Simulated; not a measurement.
# SiO2 (P3_221): O_i (6-fold void), q = −2

How does the lattice of SiO2 (P3_221) respond to O_i (6-fold void) at charge −2, and which states lie at the filling edge? The model is a cell of 72 host atoms with 1 O put in.

Program: an electronic-structure code. Level of theory: plane-wave PAW DFT, PBEsol; relaxation and single points of a defect supercell at fixed charge in a uniform background. Results are calculated unless marked as measured.

## (1) Starting point

The cell holds 73 atoms: 24 Si and 49 O. Its edges and angles: a = 9.896 Å, b = 9.896 Å, c = 10.882 Å, α = 90.0°, β = 90.0°, γ = 120.0°. It derives from SiO2 (space group P3_221). Nearest the centre at fractional (0.463, 0.173, 0.405): O73 at 0.00 Å, O9 at 2.18 Å, Si3 at 2.18 Å, O17 at 2.19 Å, O40 at 2.19 Å, O23 at 2.19 Å, O7 at 2.37 Å, O43 at 2.63 Å. The cell carries charge −2.

The host's dielectric constants go in as inputs: (2.49, 2.49, 2.52) for the electrons alone, (4.62, 4.62, 4.85) with the ions, from a response run on this crystal (DFPT, PBEsol) at that run's own cell.

The cell's shortest repeat is 9.9 Å.

The run is spin-polarised, with the moment locked to 2 μB.

## (2) Geometry, PBEsol

Each atom starts 0.05 Å or so off its site in a random direction. Forces are taken at one point at (¼, ¼, ¼). The cell holds 2 electrons more than the neutral one, with a uniform background that keeps it neutral on the whole. The moment is locked at 2 μB to get this spin state; other moments, where tried, are runs of their own.

Contents of qm2_M2.relax/input.yaml:

```yaml
crystal:
  lattice:
    - [9.89597334, 0.0, 0.0]
    - [-4.94798667, 8.57016431, 0.0]
    - [0.0, 0.0, 10.88247842]
  atoms:
    - { symbol: Si, position: [0.0, 0.23518716, 0.16666667] }
    - { symbol: Si, position: [0.26481284, 0.26481284, 0.0] }
    - { symbol: Si, position: [0.23518716, 0.0, 0.33333333] }
    - { symbol: O, position: [0.0728039, 0.36653248, 0.27390324] }
    - { symbol: O, position: [0.29372858, 0.4271961, 0.44056991] }
    - { symbol: O, position: [0.13346752, 0.20627142, 0.10723658] }
    - { symbol: O, position: [0.20627142, 0.13346752, 0.39276342] }
    - { symbol: O, position: [0.4271961, 0.29372858, 0.05943009] }
    - { symbol: O, position: [0.36653248, 0.0728039, 0.22609676] }
    - { symbol: Si, position: [0.0, 0.23518716, 0.66666667] }
    - { symbol: Si, position: [0.26481284, 0.26481284, 0.5] }
    - { symbol: Si, position: [0.23518716, 0.0, 0.83333333] }
    - { symbol: O, position: [0.0728039, 0.36653248, 0.77390324] }
    - { symbol: O, position: [0.29372858, 0.4271961, 0.94056991] }
    - { symbol: O, position: [0.13346752, 0.20627142, 0.60723658] }
    - { symbol: O, position: [0.20627142, 0.13346752, 0.89276342] }
    - { symbol: O, position: [0.4271961, 0.29372858, 0.55943009] }
    - { symbol: O, position: [0.36653248, 0.0728039, 0.72609676] }
    - { symbol: Si, position: [0.0, 0.73518716, 0.16666667] }
    - { symbol: Si, position: [0.26481284, 0.76481284, 0.0] }
    - { symbol: Si, position: [0.23518716, 0.5, 0.33333333] }
    - { symbol: O, position: [0.0728039, 0.86653248, 0.27390324] }
    - { symbol: O, position: [0.29372858, 0.9271961, 0.44056991] }
    - { symbol: O, position: [0.13346752, 0.70627142, 0.10723658] }
    - { symbol: O, position: [0.20627142, 0.63346752, 0.39276342] }
    - { symbol: O, position: [0.4271961, 0.79372858, 0.05943009] }
    - { symbol: O, position: [0.36653248, 0.5728039, 0.22609676] }
    - { symbol: Si, position: [0.0, 0.73518716, 0.66666667] }
    - { symbol: Si, position: [0.26481284, 0.76481284, 0.5] }
    - { symbol: Si, position: [0.23518716, 0.5, 0.83333333] }
    - { symbol: O, position: [0.0728039, 0.86653248, 0.77390324] }
    - { symbol: O, position: [0.29372858, 0.9271961, 0.94056991] }
    - { symbol: O, position: [0.13346752, 0.70627142, 0.60723658] }
    - { symbol: O, position: [0.20627142, 0.63346752, 0.89276342] }
    - { symbol: O, position: [0.4271961, 0.79372858, 0.55943009] }
    - { symbol: O, position: [0.36653248, 0.5728039, 0.72609676] }
    - { symbol: Si, position: [0.5, 0.23518716, 0.16666667] }
    - { symbol: Si, position: [0.76481284, 0.26481284, 0.0] }
    - { symbol: Si, position: [0.73518716, 0.0, 0.33333333] }
    - { symbol: O, position: [0.5728039, 0.36653248, 0.27390324] }
    - { symbol: O, position: [0.79372858, 0.4271961, 0.44056991] }
    - { symbol: O, position: [0.63346752, 0.20627142, 0.10723658] }
    - { symbol: O, position: [0.70627142, 0.13346752, 0.39276342] }
    - { symbol: O, position: [0.9271961, 0.29372858, 0.05943009] }
    - { symbol: O, position: [0.86653248, 0.0728039, 0.22609676] }
    - { symbol: Si, position: [0.5, 0.23518716, 0.66666667] }
    - { symbol: Si, position: [0.76481284, 0.26481284, 0.5] }
    - { symbol: Si, position: [0.73518716, 0.0, 0.83333333] }
    - { symbol: O, position: [0.5728039, 0.36653248, 0.77390324] }
    - { symbol: O, position: [0.79372858, 0.4271961, 0.94056991] }
    - { symbol: O, position: [0.63346752, 0.20627142, 0.60723658] }
    - { symbol: O, position: [0.70627142, 0.13346752, 0.89276342] }
    - { symbol: O, position: [0.9271961, 0.29372858, 0.55943009] }
    - { symbol: O, position: [0.86653248, 0.0728039, 0.72609676] }
    - { symbol: Si, position: [0.5, 0.73518716, 0.16666667] }
    - { symbol: Si, position: [0.76481284, 0.76481284, 0.0] }
    - { symbol: Si, position: [0.73518716, 0.5, 0.33333333] }
    - { symbol: O, position: [0.5728039, 0.86653248, 0.27390324] }
    - { symbol: O, position: [0.79372858, 0.9271961, 0.44056991] }
    - { symbol: O, position: [0.63346752, 0.70627142, 0.10723658] }
    - { symbol: O, position: [0.70627142, 0.63346752, 0.39276342] }
    - { symbol: O, position: [0.9271961, 0.79372858, 0.05943009] }
    - { symbol: O, position: [0.86653248, 0.5728039, 0.22609676] }
    - { symbol: Si, position: [0.5, 0.73518716, 0.66666667] }
    - { symbol: Si, position: [0.76481284, 0.76481284, 0.5] }
    - { symbol: Si, position: [0.73518716, 0.5, 0.83333333] }
    - { symbol: O, position: [0.5728039, 0.86653248, 0.77390324] }
    - { symbol: O, position: [0.79372858, 0.9271961, 0.94056991] }
    - { symbol: O, position: [0.63346752, 0.70627142, 0.60723658] }
    - { symbol: O, position: [0.70627142, 0.63346752, 0.89276342] }
    - { symbol: O, position: [0.9271961, 0.79372858, 0.55943009] }
    - { symbol: O, position: [0.86653248, 0.5728039, 0.72609676] }
    - { symbol: O, position: [0.462931, 0.173328, 0.405135] }
  host:
    repeats: [2, 2, 2]
    atoms:
      - { symbol: Si, position: [0.0, 0.47037431, 0.33333333] }
      - { symbol: Si, position: [0.52962569, 0.52962569, 0.0] }
      # ... 7 more atoms of the perfect host
total_charge: -2
basis:
  ecutwfc: 420
  xc_grid: 2
hamiltonian:
  xc: pbesol
kpoints:
  mp_grid: { grid: [1, 1, 1], shift: [0.25, 0.25, 0.25] }
magnetization:
  spin_polarized: true
  initial_magnetization: 2
  spin_locking: { lock_magnetization: hard }
scf:
  occupations: { method: fixed }
  max_iter: 60
output:
  forces: true
  charged_corrections:
    epsilon: [2.49, 2.49, 2.52]
    static_epsilon: [4.62, 4.62, 4.85]
    defect_position: [0.462931, 0.173328, 0.405135]
relax:
  f_tol: 0.02
  max_steps: 80
  random_displacement: { amplitude: 0.05, seed: 2743 }
checkpoint:
  write: "../qm2_M2.relax.run"
  compress: false
  write_wavefunctions: true
  write_every: 100000
```

The run is started by

```sh
$ dft run input.yaml --threads 8 --pin off --max-ram 22609MiB --backend cpu --events-out ev --progress --plain --runs-dir out
```

Numbers of over 12 decimals in the logs are rounded to 6 here.

The program printed:

```text
[... repeated set-up lines and file paths are left out, and long positions are rounded to six places ...]
Engine: dft, aarch64-unknown-linux-gnu
Pseudopotentials: kind: paw
Pseudopotential: Si, paw, valence charge 4, recommended cutoff 420 eV (normal), Si.paw
Pseudopotential: O, paw, valence charge 6, recommended cutoff 420 eV (normal), O.paw
Functional definition: PBEsol
  exchange = pbesol_x
  correlation = pbesol_c
Crystal: 73 atoms, lattice volume = 922.944 Å³
Basis set: ecut = 420 eV, 18049 PW (Γ), exchange–correlation on 144×144×150 points (8 copies of the dense FFT grid, shifted against one another)
Bands: 270, of which v1, the nominal top of the filled ones, is band 196 counted from 1 (195 counted from 0)
Symmetry: 1 space group operations
k-points: 1
Non-local potential: Si, projectors of the file, l = 0: 2, l = 1: 2, l = 2: 2
Non-local potential: O, projectors of the file, l = 0: 2, l = 1: 2, l = 2: 1
PAW form: soft (Blöchl's): semilocal exchange-correlation on the pseudo side does not see the compensation charge
PAW frozen core: Si, regenerated for the run's functional, and the local potential with it (the file was generated under x = pbe(κ = 0.804, μ = 0.219515), c = pbe(β = 0.066725))
PAW frozen core: O, regenerated for the run's functional, and the local potential with it (the file was generated under x = pbe(κ = 0.804, μ = 0.219515), c = pbe(β = 0.066725))
PAW one-centre angular grid: Si, 110 points (default); XC on 64 Gauss nodes
PAW one-centre angular grid: O, 110 points (default); XC on 64 Gauss nodes
Initial density: superposition of atomic densities (chi_scale 0.1, normalization cell, long waves kept (reshape's long-wave potential 0.18 eV rms))
Starting moments: Σ|m| = 2 μB on 73 of 73 sites
Initial wavefunctions: pseudopotential atomic-orbital guess
Functional: x = pbesol(κ = 0.804, μ = 0.123457), c = pbesol(β = 0.046)
SCF iter   1: F=—  HF=-42485.540580 eV  |F-HF|=—  |Δ(HF+E_count)|=         —  Δρ=5.86e-2 (↑5.62e-2 ↓5.86e-2)  dr2=1.07e2  dr2_m=1.07e0  M=2.000 μB ∫|m|=2.003 μB  β_m=0.30  ethr=3.10e-3  ⟨swp⟩=4.0  Hψ=1908  notcnv=0  defer=140
preconditioner: auto → Resta (q_TF=auto, 2.365 Å⁻¹)  ε∞=3.3  [insulator: Δε(μ)=0.139 eV  Ē_g=13.988 eV  n_scr=212 (ndim 8)  ℏωp=21.0 eV  f_vac=0.007  ε∞_Penn≈3.3]
spin=Collinear: Resta preconditioning applied to the charge; magnetization (m = ρ↑ − ρ↓) channel mixes plain (no charge-response kernel on spin).
SCF iter   2: F=—  HF=-42460.836738 eV  |F-HF|=—  |Δ(HF+E_count)|=    2.47e1  Δρ=3.01e-2 (↑2.81e-2 ↓3.01e-2)  dr2=2.55e1  dr2_m=5.39e-1  M=2.000 μB ∫|m|=2.010 μB  β_m=0.43  ethr=3.10e-3  ⟨swp⟩=2.5  Hψ=954  notcnv=0  defer=142
SCF iter   3: F=—  HF=-42455.192472 eV  |F-HF|=—  |Δ(HF+E_count)|=    5.64e0  Δρ=1.30e-2 (↑1.21e-2 ↓1.30e-2)  dr2=2.50e0  dr2_m=1.06e-1  M=2.000 μB ∫|m|=2.055 μB  β_m=0.68  ethr=3.10e-3  ⟨swp⟩=2.5  Hψ=830  notcnv=0  defer=142
SCF iter   4: F=—  HF=-42455.162710 eV  |F-HF|=—  |Δ(HF+E_count)|=   2.98e-2  Δρ=1.84e-3 (↑1.84e-3 ↓1.33e-3)  dr2=8.88e-2  dr2_m=1.27e-3  M=2.000 μB ∫|m|=2.086 μB  β_m=0.66  ethr=6.37e-4  ⟨swp⟩=2.5  Hψ=828  notcnv=0  defer=144
SCF iter   5: F=—  HF=-42455.177827 eV  |F-HF|=—  |Δ(HF+E_count)|=   1.51e-2  Δρ=8.28e-4 (↑6.25e-4 ↓8.28e-4)  dr2=1.72e-2  dr2_m=3.60e-4  M=2.000 μB ∫|m|=2.088 μB  β_m=0.75  ethr=2.27e-5  ⟨swp⟩=3.5  Hψ=784  notcnv=0  defer=144
SCF iter   6: F=—  HF=-42455.192190 eV  |F-HF|=—  |Δ(HF+E_count)|=   1.44e-2  Δρ=2.85e-4 (↑2.80e-4 ↓2.85e-4)  dr2=2.49e-3  dr2_m=5.57e-5  M=2.000 μB ∫|m|=2.088 μB  β_m=0.87  ethr=4.39e-6  ⟨swp⟩=3.0  Hψ=785  notcnv=0  defer=144
SCF iter   7: F=—  HF=-42455.194412 eV  |F-HF|=—  |Δ(HF+E_count)|=   2.22e-3  Δρ=2.03e-4 (↑1.53e-4 ↓2.03e-4)  dr2=6.94e-4  dr2_m=4.15e-5  M=2.000 μB ∫|m|=2.088 μB  β_m=0.75  ethr=6.34e-7  ⟨swp⟩=2.5  Hψ=787  notcnv=0  defer=144
SCF iter   8: F=—  HF=-42455.194421 eV  |F-HF|=—  |Δ(HF+E_count)|=   8.95e-6  Δρ=9.29e-5 (↑3.52e-5 ↓9.29e-5)  dr2=4.78e-5  dr2_m=2.08e-5  M=2.000 μB ∫|m|=2.088 μB  β_m=0.88  ethr=1.77e-7  ⟨swp⟩=2.0  Hψ=783  notcnv=0  defer=144
SCF iter   9: F=—  HF=-42455.194494 eV  |F-HF|=—  |Δ(HF+E_count)|=   7.26e-5  Δρ=6.01e-5 (↑1.49e-5 ↓6.01e-5)  dr2=1.39e-5  dr2_m=8.86e-6  M=2.000 μB ∫|m|=2.089 μB  β_m=0.94  ethr=2.55e-9  ⟨swp⟩=5.0  Hψ=1624  notcnv=0
SCF iter  10: F=—  HF=-42455.194505 eV  |F-HF|=—  |Δ(HF+E_count)|=   1.08e-5  Δρ=3.80e-5 (↑2.22e-5 ↓3.80e-5)  dr2=1.49e-5  dr2_m=2.55e-6  M=2.000 μB ∫|m|=2.089 μB  β_m=0.91  ethr=2.55e-9  ⟨swp⟩=4.5  Hψ=1623  notcnv=0
SCF iter  11: F=—  HF=-42455.194504 eV  |F-HF|=—  |Δ(HF+E_count)|=   7.45e-7  Δρ=1.83e-5 (↑1.05e-5 ↓1.83e-5)  dr2=3.79e-6  dr2_m=5.63e-7  M=2.000 μB ∫|m|=2.089 μB  β_m=0.94  ethr=2.55e-9  ⟨swp⟩=2.0  Hψ=1624  notcnv=0
SCF iter  12: F=-42455.194506 eV  HF=-42455.194506 eV  |F-HF|=1.98e-7  |Δ(HF+E_count)|=   2.18e-6  Δρ=5.67e-6 (↑4.59e-6 ↓5.67e-6)  dr2=5.82e-7  dr2_m=3.19e-8  M=2.000 μB ∫|m|=2.089 μB  ethr=9.66e-10  ⟨swp⟩=4.0  Hψ=1240  notcnv=0
SCF 1 converged in 12 iterations: F = -42455.194506 eV  dr2 = 5.82e-7
  greatest PAW one-centre occupation: 0.885 electrons in one spin orbital (limit 2), on the O atom at site 72 (counted from 0), in its partial waves of l = 0
relax step   1: F+E_penalty+E_count = -42455.19450585 eV  Δ(F+E_penalty+E_count) = +0.000e0 eV  max|allowed force component| = 4.402e0 eV/Å  Δτ_max = 0.0000 Å  (12 SCF iters, dr2 threshold 1.00e-5 eV, accepted)
[... the SCF cycles and remarks between the steps are left out from here to the last step ...]
relax step   2: F+E_penalty+E_count = -42457.85499636 eV  Δ(F+E_penalty+E_count) = -2.660e0 eV  max|allowed force component| = 2.892e0 eV/Å  Δτ_max = 0.1139 Å  (8 SCF iters, dr2 threshold 1.00e-4 eV, accepted)
relax step   3: F+E_penalty+E_count = -42460.09029368 eV  Δ(F+E_penalty+E_count) = -2.235e0 eV  max|allowed force component| = 1.689e0 eV/Å  Δτ_max = 0.1963 Å  (8 SCF iters, dr2 threshold 1.00e-4 eV, accepted)
relax step   4: F+E_penalty+E_count = -42460.64027271 eV  Δ(F+E_penalty+E_count) = -5.500e-1 eV  max|allowed force component| = 5.504e-1 eV/Å  Δτ_max = 0.2000 Å  (7 SCF iters, dr2 threshold 1.00e-4 eV, accepted)
relax step   5: F+E_penalty+E_count = -42460.71986071 eV  Δ(F+E_penalty+E_count) = -7.959e-2 eV  max|allowed force component| = 9.595e-1 eV/Å  Δτ_max = 0.1569 Å  (7 SCF iters, dr2 threshold 3.21e-5 eV, accepted)
relax step   6: F+E_penalty+E_count = -42460.76776890 eV  Δ(F+E_penalty+E_count) = -4.791e-2 eV  max|allowed force component| = 2.461e-1 eV/Å  Δτ_max = 0.0683 Å  (5 SCF iters, dr2 threshold 9.77e-5 eV, accepted)
[...]
relax step  19: F+E_penalty+E_count = -42461.36487900 eV  Δ(F+E_penalty+E_count) = -2.292e-2 eV  max|allowed force component| = 4.204e-1 eV/Å  Δτ_max = 0.2000 Å  (7 SCF iters, dr2 threshold 1.00e-4 eV, accepted)
relax step  20: F+E_penalty+E_count = -42461.41267049 eV  Δ(F+E_penalty+E_count) = -4.779e-2 eV  max|allowed force component| = 3.242e-1 eV/Å  Δτ_max = 0.1731 Å  (7 SCF iters, dr2 threshold 5.62e-5 eV, accepted)
relax step  21: F+E_penalty+E_count = -42461.42249849 eV  Δ(F+E_penalty+E_count) = -9.828e-3 eV  max|allowed force component| = 1.163e-1 eV/Å  Δτ_max = 0.0283 Å  (5 SCF iters, dr2 threshold 3.34e-5 eV, accepted)
relax step  22: F+E_penalty+E_count = -42461.42338802 eV  Δ(F+E_penalty+E_count) = -8.895e-4 eV  max|allowed force component| = 3.265e-2 eV/Å  Δτ_max = 0.0127 Å  (6 SCF iters, dr2 threshold 1.74e-6 eV, accepted)
relax step  23: F+E_penalty+E_count = -42461.42346578 eV  Δ(F+E_penalty+E_count) = -7.776e-5 eV  max|allowed force component| = 4.623e-2 eV/Å  Δτ_max = 0.0107 Å  (7 SCF iters, accepted)
relax step  24: F+E_penalty+E_count = -42461.42351461 eV  Δ(F+E_penalty+E_count) = -4.883e-5 eV  max|allowed force component| = 2.710e-2 eV/Å  Δτ_max = 0.0074 Å  (6 SCF iters, accepted)
SCF iter   1: F=—  HF=-42461.424692 eV  |F-HF|=—  |Δ(HF+E_count)|=         —  Δρ=2.00e-4 (↑1.15e-4 ↓2.00e-4)  dr2=1.93e-4  dr2_m=1.17e-4  M=2.000 μB ∫|m|=2.079 μB  β_m=0.30  ethr=5.10e-7  ⟨swp⟩=4.5  Hψ=1069  notcnv=0  defer=144
SCF iter   2: F=—  HF=-42461.424712 eV  |F-HF|=—  |Δ(HF+E_count)|=   1.99e-5  Δρ=1.42e-4 (↑8.49e-5 ↓1.42e-4)  dr2=1.02e-4  dr2_m=6.20e-5  M=2.000 μB ∫|m|=2.079 μB  β_m=0.65  ethr=4.92e-8  ⟨swp⟩=1.5  Hψ=655  notcnv=0  defer=138
SCF iter   3: F=—  HF=-42461.424731 eV  |F-HF|=—  |Δ(HF+E_count)|=   1.95e-5  Δρ=3.39e-5 (↑1.95e-5 ↓3.39e-5)  dr2=2.16e-5  dr2_m=9.40e-7  M=2.000 μB ∫|m|=2.079 μB  β_m=0.52  ethr=2.59e-8  ⟨swp⟩=2.0  Hψ=786  notcnv=0  defer=138
SCF iter   4: F=—  HF=-42461.423569 eV  |F-HF|=—  |Δ(HF+E_count)|=   1.16e-3  Δρ=7.90e-6 (↑6.81e-6 ↓7.90e-6)  dr2=9.44e-7  dr2_m=4.64e-8  M=2.000 μB ∫|m|=2.079 μB  β_m=0.67  ethr=5.52e-9  ⟨swp⟩=2.5  Hψ=750  notcnv=0  defer=138
SCF iter   5: F=—  HF=-42461.423569 eV  |F-HF|=—  |Δ(HF+E_count)|=   1.14e-8  Δρ=2.95e-6 (↑2.62e-6 ↓2.95e-6)  dr2=1.75e-7  dr2_m=1.11e-8  M=2.000 μB ∫|m|=2.079 μB  β_m=0.69  ethr=2.41e-10  ⟨swp⟩=2.0  Hψ=784  notcnv=0  defer=138
SCF iter   6: F=-42461.423569 eV  HF=-42461.423569 eV  |F-HF|=4.50e-9  |Δ(HF+E_count)|=   3.07e-8  Δρ=9.16e-7 (↑9.16e-7 ↓9.07e-7)  dr2=2.31e-8  dr2_m=3.93e-10  M=2.000 μB ∫|m|=2.079 μB  ethr=2.55e-11  ⟨swp⟩=4.0  Hψ=1529  notcnv=0
SCF 25 converged in 6 iterations: F = -42461.423569 eV  dr2 = 2.31e-8
relax step  25: F+E_penalty+E_count = -42461.42356853 eV  Δ(F+E_penalty+E_count) = -5.392e-5 eV  max|allowed force component| = 3.424e-3 eV/Å  Δτ_max = 0.0043 Å  (6 SCF iters, accepted)
NSCF: frozen V_eff on 1 k-points
the band table was solved once a step of the walk had ended and its energy, with any forces and stress, was formed, with the checks that follow a solve (2863 applications of the Hamiltonian). They found nothing against the state; [...]
SCF converged after 6 iterations
Stability checked in part: among states of this total moment the steps that led to this state did not find it unstable. No probe was made; neither looks for a lower state of another moment (fixed_total_moment; see scf.lower_state_search)
Magnetization: 2.0000 μB (197.0000 up, 195.0000 down)
Absolute magnetization: 2.0808 μB (∫|ρ↑−ρ↓|, with the PAW one-centre terms)
Spin contamination: 0.0032 ħ² per cell (⟨S²⟩ above its minimum at these occupations)
Per-site moments (μB) at R_I (Å): [(0.00171652, 0.663625), (0.00116037, 0.664265), (-0.00111502, 0.683243), [... 70 left out ...]
Free energy (F): -42461.423569 eV
Harris-Foulkes:  -42461.423569 eV  (|F-HF|=4.50e-9)
Internal energy: -42461.423569 eV  (E = F + TS)
E sigma→0 (E₀):  -42461.423569 eV
Fermi energy:    6.810628 (↑ 8.822713, ↓ 3.021932) eV
--- Per-component energies (eV) ---
  E_band       = -1685.105775
  E_kinetic    = 9819.465652
  E_local      = -23935.490538  (includes V_loc(G=0)·N_el)
  E_nonlocal   = 2954.391661
  E_hartree    = 8555.717134
  E_xc         = -4927.565658
  E_vxc        = -5764.696622  (∫ρ·V_xc dr)
  E_paw        = -19491.968203  (= ΣΔE_a)
  E_vpaw       = -1870.337218  (= ΣTr[D̂ρ^β])
  E_aug_tail   = 0.126367  (compensation charges beyond the density's cutoff)
  E_ewald      = -15438.586547
  E_core_change = 2.486563  (= ΣΔE_core)
  E_smearing   = -0.000000  (= −TS)
  E_closure    = -0.000000  (closes the sum)
  E_deformation_potential = -23.604629  (in the stress; not in F)
  Σ components = -42461.423569   (vs F -42461.423569, Δ=0.00e0)
--- Forces (eV/Å), atoms counted from 1 ---
  atom   1  Si     0.00004859     0.00008289     0.00112335
  atom   2  Si    -0.00070050     0.00084065    -0.00040350
  atom   3  Si    -0.00284956     0.00140628     0.00045498
  [... 3 atoms left out ...]
  atom   7  O      0.00042093     0.00092969    -0.00129455
  [... 1 atom left out ...]
  atom   9  O      0.00013711     0.00193315    -0.00257679
  [... 7 atoms left out ...]
  atom  17  O      0.00043940     0.00026280     0.00020317
  [... 5 atoms left out ...]
  atom  23  O      0.00113356     0.00091733    -0.00098471
  [... 13 atoms left out ...]
  atom  37  Si    -0.00254749     0.00110574     0.00142591
  [... 2 atoms left out ...]
  atom  40  O     -0.00050273    -0.00151503     0.00093289
  [... 2 atoms left out ...]
  atom  43  O     -0.00080269     0.00026960    -0.00089019
  [... 7 atoms left out ...]
  atom  51  O     -0.00016379    -0.00028746    -0.00059652
  [... 21 atoms left out ...]
  atom  73  O      0.00342351    -0.00203010    -0.00035580
  max |Σ_I F_I| component: 4.66e-5 eV/Å
--- Charged-cell corrections in eV (Makov–Payne, q = -2.000 e, ε = [4.620, 4.620, 4.850]) ---
  F (periodic)     = -42461.423569  (uncorrected; the corrections below are reported, never added to it)
  E_corr1          = +1.789427  (monopole, q²α_M/2ε̄L, of the cell on which ε is isotropic)
  F Makov-Payne    = -42459.634142  (F + E_corr1; no measured alignment; for a localised charge, not one spread in a band: unchecked)
  no potential alignment in this run, which stands beside a crystal: run the host's input off dft write-host-input, and read the two finished runs by dft place-levels (neither reads a slab, a wire or a sheet, whose cell leaves a vacuum)
--- Band table (eV) ---
  k-point 0 ↑: bands = ["-16.7712", "-16.6371", "-16.6184", "-16.5367", [... 262 left out ...] "14.1309", "14.1743", "14.2088", "14.2380"]
  k-point 0 ↓: bands = ["-16.7409", "-16.6216", "-16.5575", "-16.5185", [... 262 left out ...] "14.1842", "14.2268", "14.2652", "14.2863"]
--- Relaxed structure (25 steps of the walk, 24 accepted, 0 SCFs on fresh bases) ---
  F+E_penalty+E_count = -42461.42356853 eV   max|allowed force component| = 3.424e-3 eV/Å
  atoms:
    - { symbol: Si, position: [0.002668, 0.244405, 0.167708] }
    - { symbol: Si, position: [0.279169, 0.277025, -0.000158] }
    - { symbol: Si, position: [0.246932, 0.004167, 0.331287] }
    [... 3 atoms left out ...]
    - { symbol: O, position: [0.208089, 0.134307, 0.392386] }
    [... 1 atom left out ...]
    - { symbol: O, position: [0.283035, 0.085066, 0.177477] }
    [... 7 atoms left out ...]
    - { symbol: O, position: [0.426668, 0.296722, 0.561105] }
    [... 5 atoms left out ...]
    - { symbol: O, position: [0.269252, 0.925047, 0.461825] }
    [... 13 atoms left out ...]
    - { symbol: Si, position: [0.477702, 0.218664, 0.172670] }
    [... 2 atoms left out ...]
    - { symbol: O, position: [0.562372, 0.367074, 0.270640] }
    [... 2 atoms left out ...]
    - { symbol: O, position: [0.717210, 0.131214, 0.398300] }
    [... 7 atoms left out ...]
    - { symbol: O, position: [0.633268, 0.207700, 0.607461] }
    [... 21 atoms left out ...]
    - { symbol: O, position: [0.436148, 0.070075, 0.289284] }
```

Run time: 10 min. Hardware: 8 threads of Arm Neoverse V2, shared host; peak memory 2.8 GiB.

(Continued in part 2 of 2.)

[Logs are printed without paths, hosts, clocks, repeated set-up lines and the standing remarks that a program may print on its own settings, such as how far it seeks lower states.]

[Hosts, paths, dates, database ids (printed as entryN), source tags and the programs' standing remarks are cut or masked in the printed files.]

[A defect's name tells the site on which it was built; relaxed atoms can leave that site.]

[For some hosts the program warned that the k-mesh of the response run may be too coarse for force constants and the static dielectric constant; such warnings are not shown here.]
